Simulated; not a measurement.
# Bilayer GeS in a field along the normal: induced dipole (PBEsol)

A gate puts a field across bilayer GeS. How large is the induced dipole, and what happens to the gap?

All values are computed: unnamed code, PBEsol, plane waves, no spin–orbit coupling; sawtooth field with a dipole correction, atoms held at their zero-field places, cell area 15.67 Å². The field is the one in the vacuum. Energy changes count from the zero-field run.

| field (V/Å) | dipole (e·Å) | energy change (meV) | gap on the path (eV) |
| --- | --- | --- | --- |
| 0.05 | 0.041 | -1.0 | 1.37 |
| 0.1 | 0.083 | -4.1 | 1.37 |
| 0.2 | 0.166 | -16.6 | 1.37 |
| 0.3 | ? | ? | ? |
| 0.4 | 0.332 | -66.4 | 1.35 |

**Fit.** A least-squares line through the shown values, as rounded, is dipole = 0.000 + 0.831 × field (V/Å); it misses them by 0.001 e·Å at most. The fit misses the rows by 0.000 e·Å on average, and their plain mean by 0.093 e·Å, so the fit does better. The slope is the electronic polarisability of the cell, α = 0.831 e·Å²/V. It also sets the energy, −αF²/2 for a sheet without a dipole of its own: -66.5 meV at 0.4 V/Å. From the weakest to the strongest field the gap on the path changes by -0.02 eV.

**The withheld row.** The prediction is 0.000 + 0.831 × (0.3) = 0.249 e·Å. The run gave dipole 0.249 e·Å, energy change -37.3 meV, gap on the path 1.36 eV. The miss in dipole is +0.000 e·Å, within the scatter of the fitted rows. The mean of the shown rows would have missed by +0.093 e·Å.

Ions don't move, so the lattice part of the screening is missing; semilocal functionals overestimate polarisabilities somewhat.

Measured cost of this study's runs, whether or not they are used above (GeS, 8 atoms, cutoff 420 eV), all on 4 threads of Arm Neoverse V2, shared host:

| run | level | k-mesh | runs | wall time |
| --- | --- | --- | --- | --- |
| relaxation of atoms | PBEsol+D3(BJ) | 6×6×1 | 1 | 18 s |
| SCF, states at listed k-points and DOS | PBEsol | 8×6×1 | 1 | 16 s |
| SCF and bands | PBEsol | 8×6×1 | 5 | 32 to 36 s each |
